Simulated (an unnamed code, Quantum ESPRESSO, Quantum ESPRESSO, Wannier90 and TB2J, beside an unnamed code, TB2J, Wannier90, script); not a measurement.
# TB2J couplings of NaVS2 against the force theorem without a model

Aim: the exchange couplings of NaVS2 from a Wannier model by TB2J, checked against a sum over the plane-wave states themselves.

Method: PBE, plane waves, collinear spins, in Quantum ESPRESSO, Wannier90 and TB2J, beside the unnamed code.

This account leaves out most program logs.

In doubt: couplings from runs with rigid moments are approximate, which would bear on exchange couplings and what follows from them.

## 1. The structure

Symmetry: R3m, No. 160, trigonal system. Conventional cell: a = 3.346 Å, b = 3.346 Å, c = 21.020 Å, α = 90.00°, β = 90.00°, γ = 120.00°. Nearest to Na lie 6 S at 2.80 to 3.07 Å. Nearest to V lie 6 S at 2.27 to 2.39 Å. Nearest to S lie 3 V at 2.27 Å and 3 Na at 3.07 Å. Nearest to S lie 3 V at 2.39 Å and 3 Na at 2.80 Å. Farther neighbours and most contacts between anions are not listed.

The cell is taken from the Crystallography Open Database. 

## 2. Collinear state

Isotropic couplings come from the two spin channels of a collinear state, so this run has no spin–orbit coupling. It also sets the energy scale for the windows.

Starting order: parallel moments.

scf.in

```
&control
  calculation = 'scf', prefix = 'w', outdir = './tmp', pseudo_dir = './pseudo'
/
&system
  ibrav = 0, nat = 4, ntyp = 3
  ecutwfc = 75
  occupations = 'smearing', smearing = 'fd', degauss = 0.003675
  nbnd = 25
  nspin = 2
  starting_magnetization(2) = 0.231
/
&electrons
  conv_thr = 1e-09, mixing_beta = 0.4, mixing_mode = 'plain', electron_maxstep = 100
/
CELL_PARAMETERS angstrom
 1.67300000 0.96590700 7.00666667
 -1.67300000 0.96590700 7.00666667
 0.00000000 -1.93181400 7.00666667
ATOMIC_SPECIES
 Na 1.0 Na.upf
 V 1.0 V.upf
 S 1.0 S.upf
ATOMIC_POSITIONS crystal
 Na 0.83000000 0.83000000 0.83000000
 V 0.00000000 0.00000000 0.00000000
 S 0.61000000 0.61000000 0.61000000
 S 0.40000000 0.40000000 0.40000000
K_POINTS automatic
 7 7 7 0 0 0
```

The run is started by

```
$ OMP_NUM_THREADS=1 mpirun -n 4 pw.x -nk 4 -in scf.in > scf.out
```

Hardware: 4 MPI ranks of Intel Xeon Platinum 8488C (Sapphire Rapids), shared host.

Read from the output:

* Fermi energy: 9.339 eV
* magnetization: 1.91 μB
* absolute magnetization: 2.02 μB

Spin moment in the sphere by atom:

```
atom  spin moment in the sphere (μB)
 Na1                            0.02
  V2                            1.45
  S3                            0.00
  S4                            0.00
```

The run ends ferromagnetic, in the typed pattern.

## 3. States on the Wannier mesh

This interface needs every point of a uniform mesh, without symmetry, and many empty states for the outer window.

nscf.in

```
&control
  calculation = 'nscf', prefix = 'w', outdir = './tmp', pseudo_dir = './pseudo', verbosity = 'low'
/
&system
  ibrav = 0, nat = 4, ntyp = 3
  ecutwfc = 75
  occupations = 'smearing', smearing = 'fd', degauss = 0.003675
  nbnd = 31
  nspin = 2
  starting_magnetization(2) = 0.231
  nosym = .true., noinv = .true.
/
&electrons
  conv_thr = 1e-09, mixing_beta = 0.4, mixing_mode = 'plain', electron_maxstep = 100, diago_full_acc = .true.
/
CELL_PARAMETERS angstrom
 1.67300000 0.96590700 7.00666667
 -1.67300000 0.96590700 7.00666667
 0.00000000 -1.93181400 7.00666667
ATOMIC_SPECIES
 Na 1.0 Na.upf
 V 1.0 V.upf
 S 1.0 S.upf
ATOMIC_POSITIONS crystal
 Na 0.83000000 0.83000000 0.83000000
 V 0.00000000 0.00000000 0.00000000
 S 0.61000000 0.61000000 0.61000000
 S 0.40000000 0.40000000 0.40000000
K_POINTS crystal
125
 0.0000000000 0.0000000000 0.0000000000 0.00800000
 0.0000000000 0.0000000000 0.2000000000 0.00800000
 0.0000000000 0.0000000000 0.4000000000 0.00800000
 ... (the rest of the uniform mesh)
```

The run is started by

```
$ OMP_NUM_THREADS=1 mpirun -n 4 pw.x -nk 4 -in nscf.in > nscf.out
```

## 4. The interface to Wannier90, spin up

Overlaps and projections are written for Wannier90; the same call with spin_component = 'down' serves the other channel.

pw2wan.in

```
&inputpp
  outdir = './tmp', prefix = 'w', seedname = 'w_up'
  write_mmn = .true., write_amn = .true., spin_component = 'up'
/
```

The run is started by

```
$ OMP_NUM_THREADS=1 mpirun -n 4 pw2wannier90.x -in pw2wan.in > pw2wannier90_up.out
```

## 5. Subspace and localisation, spin up

Wannier90 first disentangles the subspace, then fixes the gauge.

w_up.win

```
num_wann = 14
num_bands = 23
exclude_bands = 1-8
dis_win_max = 20.22
dis_froz_max = 12.03
dis_num_iter = 200
dis_conv_tol = 1e-7
dis_mix_ratio = 0.8
num_iter = 100
conv_tol = 1e-6
conv_window = 4
num_print_cycles = 50
guiding_centres = true
write_hr = true
write_xyz = true
begin projections
f=0.000000,0.000000,0.000000:s;d
f=0.610000,0.610000,0.610000:s;p
f=0.400000,0.400000,0.400000:s;p
end projections
begin unit_cell_cart
ang
 1.67300000 0.96590700 7.00666667
 -1.67300000 0.96590700 7.00666667
 0.00000000 -1.93181400 7.00666667
end unit_cell_cart
begin atoms_frac
Na 0.83000000 0.83000000 0.83000000
V 0.00000000 0.00000000 0.00000000
S 0.61000000 0.61000000 0.61000000
S 0.40000000 0.40000000 0.40000000
end atoms_frac
mp_grid = 5 5 5
begin kpoints
 0.0000000000 0.0000000000 0.0000000000
 0.0000000000 0.0000000000 0.2000000000
 0.0000000000 0.0000000000 0.4000000000
 ... (the rest of the uniform mesh)
end kpoints
```

The run is started by

```
$ OMP_NUM_THREADS=1 mpirun -n 4 wannier90.x w_up > wannier90_up.out
```

Hardware: 4 MPI ranks.

Read from the output:

```yaml
gauge_invariant_spread: 15.54 Å²
diagonal_spread: 30.24 Å²
off_diagonal_spread: 2.857 Å²
total_spread: 48.64 Å²
```

Interpolated by postw90 (geninterp) along a path through the zone, the model misses the run's bands near the Fermi energy by 24 meV r.m.s. (186 meV at most).

## 6. Subspace and localisation, spin down

w_dn.win is the same file as w_up.win; the overlaps are those of the other spin channel.

The run is started by

```
$ OMP_NUM_THREADS=1 mpirun -n 4 wannier90.x w_dn > wannier90_dn.out
```

Numbers from this step:

| Property | Result |
| --- | --- |
| gauge-invariant spread | 15.77 Å² |
| diagonal spread | 20.39 Å² |
| off-diagonal spread | 2.949 Å² |
| total spread | 39.11 Å² |

Interpolated by postw90 (geninterp) along a path through the zone, the model misses the run's bands near the Fermi energy by 40 meV r.m.s. (384 meV at most).

## 7. Couplings by TB2J, mesh 9×9×9

TB2J builds Green's functions from the two spin models and rotates the on-site exchange splitting of each magnetic atom.

The run is started by

```
$ OMP_NUM_THREADS=1 wann2J.py --posfile POSCAR --efermi 9.3389 --kmesh 9 9 9 --elements V --prefix_up w_up --prefix_down w_dn --emin -16.3 --nz 60 --rcut 8 --np 1 --output_path TB2J_results > tb2j.out
```

Hardware: 1 MPI rank.

exchange.out, its first lines:

```text
==========================================================================================
Information:
Exchange parameters generated by TB2J 0.9.22
 Input from collinear Wannier90 data.
 Tight binding data from ./.
 Prefix of wannier function files:w_up and w_dn.
Warning: Please check if the noise level of Wannier function Hamiltonian to make sure it is much smaller than the exchange values.

Wannier90 WS interpolation: global ndegen Wigner-Seitz weights (scheme 1).

==========================================================================================
Cell (Angstrom):
1.67300000  0.96590700  7.00666667
-1.67300000  0.96590700  7.00666667
0.00000000  -1.93181400  7.00666667

==========================================================================================
Atoms:
(Note: charge and magmoms only count the wannier functions.)
Atom number        x             y             z       w_charge  w_magmom
Na1             0.00000000    0.00000000   17.44660000    0.2513    0.0363
V1              0.00000000    0.00000000    0.00000000    3.7950    1.8556
S1              0.00000000    0.00000000   12.82220000    6.9255    0.0071
S2             -0.00000000    0.00000000    8.40800000    7.0176    0.0138
Total                                                    17.9893    1.9128

==========================================================================================
Orbitals used in decomposition:
The name of the orbitals for the decomposition:
V1 : ['orb_1', 'orb_2', 'orb_3', 'orb_4', 'orb_5']

==========================================================================================
Exchange:
    i      j          R        J_iso(meV)          vector          distance(A)
----------------------------------------------------------------------------------------
   V1    V1    ( -1,   1,   0) -19.4034   (-3.346,  0.000,  0.000)  3.346
J_iso: -19.4034
Combined J tensor (meV) [J = Jiso*I + DMI_antisymmetric + Jani_symmetric]:
[[-19.403   0.      0.   ]
 [  0.    -19.403   0.   ]
 [  0.      0.    -19.403]]
----------------------------------------------------------------------------------------
   V1    V1    (  1,  -1,   0) -19.4034   ( 3.346,  0.000,  0.000)  3.346
J_iso: -19.4034
Combined J tensor (meV) [J = Jiso*I + DMI_antisymmetric + Jani_symmetric]:
[[-19.403   0.      0.   ]
 [  0.    -19.403   0.   ]
 [  0.      0.    -19.403]]
----------------------------------------------------------------------------------------
   V1    V1    ( -1,   0,   1) -18.4421   (-1.673, -2.898,  0.000)  3.346
J_iso: -18.4421
Combined J tensor (meV) [J = Jiso*I + DMI_antisymmetric + Jani_symmetric]:
[[-18.442   0.      0.   ]
 [  0.    -18.442   0.   ]
 [  0.      0.    -18.442]]
----------------------------------------------------------------------------------------
   V1    V1    (  0,  -1,   1) -18.4421   ( 1.673, -2.898,  0.000)  3.346
J_iso: -18.4421
Combined J tensor (meV) [J = Jiso*I + DMI_antisymmetric + Jani_symmetric]:
[[-18.442   0.      0.   ]
```

## 8. The force theorem without a model

The same theorem can be summed over the plane-wave states with the whole exchange field, which needs no model and serves as the reference.

input.yaml

```yaml
crystal:
  lattice:
    - [1.673, 0.9659070004, 7.0066666667]
    - [-1.673, 0.9659070004, 7.0066666667]
    - [0.0, -1.9318140007, 7.0066666667]
  atoms:
    - { symbol: Na, position: [0.83, 0.83, 0.83] }
    - { symbol: V, position: [0.0, 0.0, 0.0], spin: 2.0 }
    - { symbol: S, position: [0.61, 0.61, 0.61] }
    - { symbol: S, position: [0.4, 0.4, 0.4] }
magnetization:
  spin_polarized: true
kpoints:
  mp_grid: { grid: [7, 7, 7] }
scf:
  occupations: { method: fermi_dirac, width: 0.1 }
  max_iter: 120
hamiltonian:
  xc: pbe
  pseudopotentials: { kind: paw, paw: { folder: soft_1 } }
output:
  eigenstates:
    nscf_kmesh: { grid: [9, 9, 9] }
    top_band: c51
    exchange_couplings: { magnetic: [{ species: V }], moments: rigid }
```

The run is started by

```
$ dft run input.yaml --threads 4 --pin off --max-ram 8192MiB --backend cpu --events-out ev --progress --plain --runs-dir out
```

The job ended after 41 s (4 threads; peak memory 0.9 GiB).

Both sets by shell (meV; means, or a range where the pairs of a shell differ clearly):

| pair | distance (Å) | pairs | TB2J | without a model |
| --- | --- | --- | --- | --- |
| V-V | 3.346 | 6 | -19.4 to -18.4 | -17.7 |
| V-V | 5.795 | 6 | -0.694 to -0.628 | 1.85 |
| V-V | 6.692 | 6 | -0.946 | -1.44 |

## 9. Results

| Quantity | Value |
| --- | --- |
| J of V-V at 3.346 Å, TB2J (E = −Σ J e·e, ordered pairs) | -19.4 to -18.4 meV |
| J of V-V at 3.346 Å, without a model | -17.7 meV |
| r.m.s. difference over the listed pairs | 16 % of the reference |

In words: For the strongest shell of the reference, V-V at 3.346 Å, TB2J gives -19.4 to -18.4 meV and the sum without a model -17.7 meV; over all listed pairs the two differ by 16 % of the reference (r.m.s.). That is under the 25 % taken as the bar, though single shells miss by more. TB2J takes the on-site part of the exchange splitting and leaves out spin-dependent hoppings, so its couplings hang on the Wannier functions. The reference is free of that choice, but its convergence in the mesh wasn't tested. Potentials (norm-conserving and PAW), meshes and smearings (0.05 and 0.1 eV) differ too, and the largest site moments are 1.45 and 1.26 μB. Summed over the listed shells with the signs of this state, the reference couplings are negative, so they speak against it. Both rotate rigid moments at a frozen potential, which can miss size and sign. The typed state was kept; it was not shown to be the lowest, and a real sample may order otherwise.

[Logs and program files are shortened in this print: banners, set-up blocks, solver, clock and traceback lines can be left out without a mark of their own.]

[Logs are printed without paths, hosts, clocks, repeated set-up lines and the standing remarks that a program may print on its own settings, such as how far it seeks lower states.]

[Hosts, paths, dates, database ids (printed as entryN), source tags and the programs' standing remarks are cut or masked in the printed files.]

[Where a cell is said to come from a database of computed structures, the database is the Materials Project.]

[Lattice constants of own cells that a recipe calls measured were typed without a cited source.]

[This study's Quantum ESPRESSO runs used version 7.5.]
